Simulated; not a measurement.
In doubt: one-shot GW on d or f shells is unsure, so the values of those runs are not to be relied on.

Related calculations, starting from GaCuSe2 (I-42d).

```xyz
8
Lattice="-2.8096 2.8096 5.5130 2.8096 -2.8096 5.5130 2.8096 2.8096 -5.5130" Properties=species:S:1:pos:R:3 pbc="T T T"
Ga    0.0000    0.0000    5.5130
Ga    2.8096    0.0000    2.7565
Cu    0.0000    0.0000    0.0000
Cu    0.0000    2.8096    2.7565
Se    1.4083    1.4048    1.3783
Se    1.4048    4.2108   -1.3783
Se    1.4013    1.4048    6.8913
Se    1.4048   -1.4013    4.1348
```

The cell and positions come from the Crystallography Open Database and are kept as given unless a step says otherwise.

Gaps on one mesh (4×4×4 mesh, 726 empty bands, screening to 150 eV, PAW set soft_1 files) as the start is changed. Program: an electronic-structure code.

```
                         run  exact-exchange fraction  start gap (eV)  G0W0 gap (eV)
                         PBE                        0           0.232          0.694
PBE with 20 % exact exchange                      0.2           1.667          1.436
PBE with 50 % exact exchange                      0.5           4.045          2.332
PBE with 60 % exact exchange                      0.6           4.869          2.622
PBE with 75 % exact exchange                     0.75           6.122          3.046
```

Q: Fit the last column against the exact-exchange fraction by a straight line and predict the withheld run, PBE with 5 % exact exchange (exact-exchange fraction = 0.05). How good is the prediction?

Least squares: the means are x = 0.41 and y = 2.026 eV; Σ(x − x̄)(y − ȳ) = 1.157 and Σ(x − x̄)² = 0.372, so the slope is 3.111.

G0W0: 0.750 +3.1113 x eV, with an r.m.s. residual of 0.043 eV. It predicts 0.906 eV; the run gave 0.915 eV, a miss of +0.009 eV, 0 % of the range of the series. The miss is well under the scatter of the fit, which is partly luck.

With all rows in place the slope between neighbours lies between +2.825 and +4.425, so the series is no line and its intercept is not to be trusted.

The start's gap rises by 7.86 eV per unit and the G0W0 gap by 3.11 eV, 40 % of it: G0W0 removes part of the dependence on its start, not all.

Limits: not at the basis limit; mesh may overstate the screening; d shell near the gap, gap tends to lie low; no spin-orbit coupling; coarse k mesh.

Wall times in the study that this comes from, which may hold more runs than are used here (G0W0, GaCuSe2, 8 atoms, k-mesh 4×4×4, cutoff 420 eV, 726 empty bands, screening cutoff 150 eV, contour deformation), all on 1 × NVIDIA H100 80GB HBM3 (shared by up to 6 runs) with 2 threads of AMD EPYC 7R13 (Zen 3), shared host:

| level | runs | wall time |
| --- | --- | --- |
| PBE | 1 | 2.2 min |
| PBEh | 5 | 3.6 to 4.3 min each |

[Paths, hosts, dates, memory and timing lines, banners, echoed tables and standing remarks are left out of the program output.]

[Logs are printed without paths, hosts, clocks, repeated set-up lines and the standing remarks that a program may print on its own settings, such as how far it seeks lower states.]

[Runs of the session that timed out or met a known fault of the program may be left out.]

[Cells called generated may have been cut or substituted from an entry of the Crystallography Open Database or the Materials Project.]

[Hosts, paths, dates, database ids (printed as entryN), source tags and the programs' standing remarks are cut or masked in the printed files.]
